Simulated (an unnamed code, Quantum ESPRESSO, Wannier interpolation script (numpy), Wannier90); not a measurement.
# GaCo: intrinsic spin Hall effect, part 2 of 2

Wanted: a Wannier model of GaCo with spin–orbit coupling and its spin Hall conductivity.

unnamed code; PBE, plane waves, spinors with spin–orbit coupling; Wannier interpolation.

So far. Step 2 (The state with spin–orbit coupling): The largest moment falls to 0.13 μB, under the 0.15 μB that was set as the limit, so the next steps treat the state as non-magnetic and average over time reversal. Step 3 (Wannier functions): The run wrote the overlaps, projections and energies for the next step.

## (4) Sums over the zone

Level of this step: Wannier interpolation of PBE plane-wave DFT on spinors with spin-orbit coupling, norm-conserving fully relativistic potentials; rigid bands, intrinsic parts; majority spin along the axis (Wannier interpolation script (numpy)).

The spin Berry curvature peaks sharply where spin–orbit coupling splits states near the Fermi energy, so the sum is repeated on finer meshes, and a temperature smooths the occupation step.

A script picks the subspace from the projections, lowers the spread by a short descent, and takes spin and orbital operators from the orthonormalised projections. Pairs of states closer than 0.02 eV are damped in the spin and orbital sums (the key broadening serves the optics alone). Meshes are rounded to multiples of the Wannier mesh, and the results are averaged over the point group, which imposes its zeros and equalities. The tops of the windows are set anew from the energies on the Wannier mesh. Vectors are given as (σ_yz, σ_zx, σ_xy). The axis is that of the majority spin, which the programs print as a positive magnetization (up less down electrons); the magnetic moment of electrons points against their spin, so papers that count along it give the other sign.

berry.in reads:

```
seed = w
model = projections
fermi_energy = 18.07175
temperature = 200
threads = 2
electrons = 12
meshes = 35 35 35  75 75 75  110 110 110
reduce_mesh = true
outer_window = 5.8 63.08
frozen_window = 5.8 21.07
subspace_iterations = 15
spread_steps = 150
start = atomic
broadening = 0.05
bands_file = bands.tsv
path = 0 0 0  0 0.5 0  0.5 0.5 0  0 0 0  0.5 0.5 0.5  0 0.5 0
check_window = 1.5
```

Run with:

```
$ python berry.py berry.in
```

Numbers of over 12 decimals in the logs are rounded to 6 here.

The program printed:

```text
Wannier interpolation of Berry-phase quantities

 bands 84, functions 26, k-points 125 (5 5 5), neighbours 6
 states in the outer window: 52 to 65; frozen: 12 to 16
 subspace: Omega_I = 16.8486 A^2 after 15 iterations; least singular value of the projections 1.19e-01; spread descent 18 steps; share on the trial orbitals 0.9883
 total spread 27.9096 A^2
   n      centre (A)                     spread (A^2)
   1    1.4390    1.4390    1.4390     1.2850
   2    1.4390    1.4390    1.4390     1.2851
   3    1.4390    1.4390    1.4390     1.2904
   4    1.4390    1.4390    1.4390     1.2909
   5    1.4390    1.4390    1.4390     1.2904
   6    1.4390    1.4390    1.4390     1.2909
[...]
sums are averaged over 96 operations of the point group (48 with time reversal)
 Fermi level of the model for 12 electrons at 200 K: 18.0317 eV (-40 meV from the typed one)

 bands on the path within 1.5 eV of the Fermi level: miss against the run's own, r.m.s. 22.1 meV, largest 153 meV (858 levels)
 model ready after 10 s

 anomalous Hall conductivity at the Fermi level (S/cm)
   mesh            T = 0: yz          zx          xy    |  T: yz          zx          xy       seconds   points summed
   35   35   35          0.0         0.0         0.0  |         0.0         0.0         0.0      25.5     42875
   75   75   75          0.0         0.0         0.0  |         0.0         0.0         0.0       9.1     15000
  110  110  110          0.0         0.0         0.0  |         0.0         0.0         0.0      27.9     45500
 mesh 35 35 35: spin Hall z:xy x:yz y:zx     120.5     120.5     120.5; orbital     858.8     858.8     858.8; Nernst   0.000   0.000   0.000
 mesh 75 75 75: spin Hall z:xy x:yz y:zx     133.0     133.0     133.0; orbital     853.4     853.4     853.4; Nernst   0.000   0.000   0.000
 mesh 110 110 110: spin Hall z:xy x:yz y:zx     125.7     125.7     125.7; orbital     859.4     859.4     859.4; Nernst   0.000   0.000   0.000
 largest part removed by the averaging on the shifted mesh 35 35 35 (noise of model and mesh): ahc 49, shc 60, ohc 91

 at the Fermi level, T = 200 K: states below 12.000, density of states 1.640 /eV a cell
[...]
plasma energies xx yy zz (eV):    4.082    4.082    4.082
[...]
spin Hall conductivity ((hbar/e) S/cm); rows current, columns field
   x         0.0        0.0        0.0
             0.0        0.0      125.7
             0.0     -125.7        0.0
   y         0.0        0.0     -125.7
             0.0        0.0        0.0
           125.7        0.0        0.0
   z         0.0      125.7        0.0
          -125.7        0.0        0.0
             0.0        0.0        0.0
 orbital (atom-centred) Hall conductivity ((hbar/e) S/cm); rows current, columns field
   x         0.0        0.0        0.0
             0.0        0.0      859.4
             0.0     -859.4        0.0
   y         0.0        0.0     -859.4
             0.0        0.0        0.0
           859.4        0.0        0.0
   z         0.0      859.4        0.0
          -859.4        0.0        0.0
             0.0        0.0        0.0
[...]
done after 73 s
```

Elapsed: 73 s, on 2 threads of Arm Neoverse V2, shared host; peak memory 0.45 GiB.

Counting electrons on the dense mesh moves the Fermi energy by -40 meV from the typed one; the mesh and smearing of the self-consistent run and the miss of the model all enter. All sums of the script use the moved value.

The model follows the run's bands within 1.5 eV of the Fermi energy to 22 meV r.m.s. and 153 meV at worst, inside the 50 and 400 meV that were set as limits.

Wannier model against the run's bands. Electronic bands along the path, in eV, zero at the Fermi level of the self-consistent run; # counts the bands kept:

```csv
point,#9,#10,#11,#12,#13,#14,#15,#16
Γ,-0.77,-0.72,-0.65,-0.63,5.42,5.42,5.75,5.75
0.47 of the way,-1.20,-1.20,-0.77,-0.67,1.17,1.28,7.89,7.89
X,-1.70,-1.69,-0.76,-0.67,-0.04,0.19,12.44,12.44
0.47 of the way,-1.55,-1.48,-1.00,-0.91,-0.08,0.15,6.13,6.16
M,-1.29,-1.23,-1.21,-1.15,-0.40,-0.15,2.18,2.25
0.47 of the way,-1.34,-1.26,-1.05,-0.96,1.09,1.22,3.14,3.20
Γ,-0.77,-0.72,-0.65,-0.63,5.42,5.42,5.75,5.75
0.47 of the way,-1.48,-1.47,-1.35,-1.32,3.61,3.64,3.69,3.71
R,-0.07,-0.07,0.47,0.48,4.51,4.53,4.61,4.67
0.47 of the way,-1.26,-1.17,-0.38,-0.31,0.13,0.32,4.67,4.67
X,-1.70,-1.69,-0.76,-0.67,-0.04,0.19,12.44,12.44
```

The same for DFT:

```csv
point,#9,#10,#11,#12,#13,#14,#15,#16
Γ,-0.77,-0.72,-0.65,-0.63,4.96,4.97,5.27,5.27
X,-1.70,-1.69,-0.76,-0.67,-0.02,0.21,10.49,10.49
M,-1.29,-1.23,-1.21,-1.15,-0.38,-0.13,2.23,2.30
Γ,-0.77,-0.72,-0.65,-0.63,4.96,4.97,5.27,5.27
R,-0.10,-0.10,0.62,0.63,3.72,3.72,3.85,3.85
X,-1.70,-1.69,-0.76,-0.67,-0.02,0.21,10.49,10.49
```

On the meshes from coarse to fine the spin Hall component z:xy at 200 K reads 120, 133 and 126 (hbar/e) S/cm. The last step changes it by about 6 %.

T = 200 K, mesh [110, 110, 110]. Table of spin Hall conductivity, z:xy = x:yz = y:zx by shift of the Fermi energy, zero at the neutral filling:

```csv
shift of the Fermi energy (eV),"spin Hall conductivity, z:xy = x:yz = y:zx ((hbar/e) S/cm)"
-1.50,-1107
-1.40,-633
-1.30,-348
-1.20,-192
-1.10,-324
-1.00,63.5
-0.90,486
-0.80,431
-0.65,242
-0.55,177
-0.45,155
-0.35,156
-0.25,146
-0.15,145
-0.05,135
0.00,126
0.05,112
0.15,99.9
0.25,89.6
0.35,77.7
0.45,66.8
0.55,53.3
0.65,38.3
0.80,17.1
0.90,14.4
1.00,17.4
1.10,17.4
1.20,20
1.30,31
1.40,45.6
1.50,65.3
```

## (5) A changed input

This run tests a mistake that is easy to make.

berry.in reads:

```
seed = w
model = projections
fermi_energy = 19.07175
temperature = 200
threads = 2
meshes = 35 35 35  75 75 75
reduce_mesh = true
outer_window = 5.8 63.08
frozen_window = 5.8 21.07
subspace_iterations = 15
spread_steps = 150
start = atomic
broadening = 0.05
# the Fermi level is taken as typed
bands_file = bands.tsv
path = 0 0 0  0 0.5 0  0.5 0.5 0  0 0 0  0.5 0.5 0.5  0 0.5 0
check_window = 1.5
```

Run with:

```
$ python berry.py berry.in
```

The program printed:

```text
Wannier interpolation of Berry-phase quantities

 bands 84, functions 26, k-points 125 (5 5 5), neighbours 6
 states in the outer window: 52 to 65; frozen: 12 to 16
 subspace: Omega_I = 16.8486 A^2 after 15 iterations; least singular value of the projections 1.19e-01; spread descent 18 steps; share on the trial orbitals 0.9883
 total spread 27.9096 A^2
   n      centre (A)                     spread (A^2)
   1    1.4390    1.4390    1.4390     1.2850
   2    1.4390    1.4390    1.4390     1.2851
   3    1.4390    1.4390    1.4390     1.2904
   4    1.4390    1.4390    1.4390     1.2909
   5    1.4390    1.4390    1.4390     1.2904
   6    1.4390    1.4390    1.4390     1.2909
[...]
sums are averaged over 96 operations of the point group (48 with time reversal)

 bands on the path within 1.5 eV of the Fermi level: miss against the run's own, r.m.s. 51.9 meV, largest 337 meV (314 levels)
 model ready after 5 s

 anomalous Hall conductivity at the Fermi level (S/cm)
   mesh            T = 0: yz          zx          xy    |  T: yz          zx          xy       seconds   points summed
   35   35   35          0.0         0.0         0.0  |         0.0         0.0         0.0      26.7     42875
   75   75   75          0.0         0.0         0.0  |         0.0         0.0         0.0       9.4     15000
 mesh 35 35 35: spin Hall z:xy x:yz y:zx      13.6      13.6      13.6; orbital     390.5     390.5     390.5; Nernst   0.000   0.000   0.000
 mesh 75 75 75: spin Hall z:xy x:yz y:zx      22.4      22.4      22.4; orbital     370.8     370.8     370.8; Nernst   0.000   0.000   0.000
 largest part removed by the averaging on the shifted mesh 35 35 35 (noise of model and mesh): ahc 17, shc 25, ohc 126

 at the Fermi level, T = 200 K: states below 13.285, density of states 0.729 /eV a cell
[...]
plasma energies xx yy zz (eV):    7.461    7.461    7.461
[...]
spin Hall conductivity ((hbar/e) S/cm); rows current, columns field
   x         0.0        0.0        0.0
             0.0        0.0       22.4
             0.0      -22.4        0.0
   y         0.0        0.0      -22.4
             0.0        0.0        0.0
            22.4        0.0        0.0
   z         0.0       22.4        0.0
           -22.4        0.0        0.0
             0.0        0.0        0.0
 orbital (atom-centred) Hall conductivity ((hbar/e) S/cm); rows current, columns field
   x         0.0        0.0        0.0
             0.0        0.0      370.8
             0.0     -370.8        0.0
   y         0.0        0.0     -370.8
             0.0        0.0        0.0
           370.8        0.0        0.0
   z         0.0      370.8        0.0
          -370.8        0.0        0.0
             0.0        0.0        0.0
[...]
done after 41 s
```

It took 42 s on 2 threads; peak memory 0.45 GiB.

The run finished. A setting was moved off its sound value on purpose, so it serves as a test and not as the result.

The fault put into the input: a Fermi level taken from another zero of energy (fermi_energy = 19.072).

Side by side:

```csv
quantity,this run,first run,difference
"miss along the path near the Fermi energy, r.m.s. (eV)",0.051897,0.022112,0.0298
"miss along the path near the Fermi energy, largest (eV)",0.33703,0.15349,0.184
spin Hall conductivity ((hbar/e) S/cm),22,126,-104
```

The two runs differ clearly in the spin Hall conductivity: 22 (hbar/e) S/cm against 126 (hbar/e) S/cm.

Plane-wave energies have no fixed zero, so a Fermi energy from another run or program fills the wrong states. It has to come from the same run, or from counting electrons in the model.

## (6) A changed input

This run tests a mistake that is easy to make.

input.yaml reads:

```yaml
crystal:
  lattice:
    - [2.878, 0.0, 0.0]
    - [0.0, 2.878, 0.0]
    - [0.0, 0.0, 2.878]
  atoms:
    - { symbol: Ga, position: [0.5, 0.5, 0.5] }
    - { symbol: Co, position: [0.0, 0.0, 0.0], spin: 2.0, spin_axis: [0.0, 0.0, 1.0] }
kpoints:
  mp_grid: { grid: [7, 7, 7] }
scf:
  occupations: { method: fermi_dirac, width: 0.05 }
  n_extra_bands: 16
  max_iter: 120
hamiltonian:
  xc: pbe
  pseudopotentials: { kind: nc_fr }
magnetization:
  noncollinear: true
  spin_orbit: true
basis:
  ecutwfc: 1040.0
checkpoint:
  read: ck
  post_process_only: true
output:
  wannier:
    kmesh: [2, 2, 2]
    projections:
      - { species: Ga, l: s, shell: 4 }
      - { species: Ga, l: p, shell: 4 }
      - { species: Co, l: s, shell: 4 }
      - { species: Co, l: p, shell: 4 }
      - { species: Co, l: d, shell: 3 }
    seedname: w
    disentanglement:
      window: [5.8, 65.75]
      frozen_window: [5.8, 21.07]
      conv_tol: 1.0e-07
      mix: 1.0
    minimise: true
    conv_tol: 1.0e-05
    max_iter: 1500
    write_tb: true
```

Run with:

```
$ dft run input.yaml --threads 2 --pin off --max-ram 6144MiB --backend cpu --events-out ev --progress --plain --runs-dir out
```

The program printed:

```text
[...]
Co: the file doesn't list 4p, so it is added from the neutral free atom
[...]
Crystal: 2 atoms, lattice volume = 23.838 Å³
Basis set: ecut = 1040 eV, 1839 PW (Γ)
Bands: 46, of which v1, the nominal top of the filled ones, is band 30 counted from 1 (29 counted from 0)
Symmetry: 8 space group operations + 8 with time reversal
[...]
k-points: 40 of 343 (time reversal used)
Projection manifold: j_resolved (fully-relativistic pseudo-atomic orbitals)
[...]
SCF 1: post-processed at a frozen density
[...]
post-processed at a frozen density (a non-self-consistent diagonalisation pass)
[...]
Magnetization: |M| = 0.1307 μB,  M = (+0.0000, -0.0000, +0.1307) μB
Absolute magnetization: 0.1569 μB (∫|m|)
  site 0: m = (-0.0000, -0.0000, -0.0036) μB, |m| = 0.0036 μB  (R = 1.03 Å)
  site 1: m = (-0.0000, -0.0000, +0.1433) μB, |m| = 0.1433 μB  (R = 1.03 Å)
Free energy (F): -6244.767255 eV
[...]
Internal energy: -6244.753028 eV  (E = F + TS)
E sigma→0 (E₀):  -6244.760142 eV
Entropy (-TS):   -0.014227 eV (-7.113 meV/atom)
Fermi energy:    18.071754 eV
[...]
--- Band table (eV; the first three rows and the last of 40) ---
  k-point 0: bands = [... 26 lower, 17.3007, 17.3496, 17.4214, 17.4456, 23.0368, 23.0384, 23.3445, 23.3461, ... 12 higher]
  k-point 1: bands = [... 26 lower, 17.1093, 17.1677, 17.3197, 17.4009, 20.9968, 21.0344, 23.8057, 23.8065, ... 12 higher]
  k-point 2: bands = [... 26 lower, 16.6588, 16.7389, 17.3066, 17.3988, 18.6338, 18.7847, 25.5095, 25.5145, ... 12 higher]
  k-point 39: bands = [... 26 lower, 17.7468, 17.7587, 19.0232, 19.0545, 19.8966, 19.8980, 21.2947, 21.3094, ... 12 higher]
Wannier search: line search 1 of at most 1500: gauge-dependent spread (as the search counts it) 7.6436157 Å², largest recent change 1.8e0 Å² and fall left 3.6e-3 Å² against conv_tol 1.0e-5 Å², 0 stops escaped
WARN: <dir> by an estimate from the overlaps, the levels of the selected subspace lie 0.253 eV from the frozen bands on average, midway between mesh points. Up to 0.02 eV counts as a good interpolation. More projections, another frozen window or a finer output.wannier.kmesh can bring them closer
WARN: <dir> 1448 periodic images of 1082 elements of H(R) lie 4.88e-4 to 1.95e-3 Å beyond their element's nearest image, near the 9.77e-4 Å window within which an element is shared among its images; whether they share it moves the interpolated H(k) by 2.4e0 eV (Frobenius norm, root mean square over the Brillouin zone); at the model's own mesh points H(k) does not change
```

It took 34 s on 2 threads; peak memory 0.43 GiB; 66 s of CPU time.

The run finished. A setting was moved off its sound value on purpose, so it serves as a test and not as the result.

The fault put into the input: a mesh of two points an axis.

Two points an axis resolve hoppings to the nearest cells alone, so the interpolation fails between the points. The mesh has to be finer.

## (7) Size in conductance quanta

The volume an atom is 11.92 Å³, and its cube root, d = 2.28 Å, serves as a length scale. One conductance quantum over that length gives (e²/h)/d = 3.874×10⁻⁵ S / 2.28×10⁻⁸ cm = 1699 S/cm. The computed 126 (ħ/e) × S/cm is 0.07 of that. For a sample with a resistivity of 50 μΩ cm (σ = 2×10⁴ S/cm, a value assumed for the example) the spin Hall angle, θ = (2e/ħ) σ_s/σ, would be 2 × 126/20000 = 1.3 %; authors who leave out the factor 2 quote half of that.

## (8) Results

```yaml
state: non-magnetic
spin_hall_conductivity_z_xy_spin_current_field_at_200_k: 126 (hbar/e) S/cm
wannier_functions: 26, miss along the path 22 meV r.m.s. near the Fermi energy
```

**Reading.** The spin Hall conductivity z:xy is 126 (hbar/e) S/cm. Within ±1.0 eV this spin Hall component is largest in size, about 486, with the Fermi energy shifted by -0.90 eV; away from zero shift the mesh wasn't checked. Only the intrinsic part is computed; wherever there are carriers, scattering adds side-jump and skew parts of either sign. The typed moments were lost or fell under 0.15 μB, so the values are those of a state taken as non-magnetic.

[Logs and program files are shortened in this print: banners, set-up blocks, solver, clock and traceback lines can be left out without a mark of their own.]

[Logs are printed without paths, hosts, clocks, repeated set-up lines and the standing remarks that a program may print on its own settings, such as how far it seeks lower states.]

[Hosts, paths, dates, database ids (printed as entryN), source tags and the programs' standing remarks are cut or masked in the printed files.]

[Where a cell is said to come from a database of computed structures, the database is the Materials Project.]

[Lattice constants of own cells that a recipe calls measured were typed without a cited source.]

[This study's Quantum ESPRESSO runs used version 7.5.]
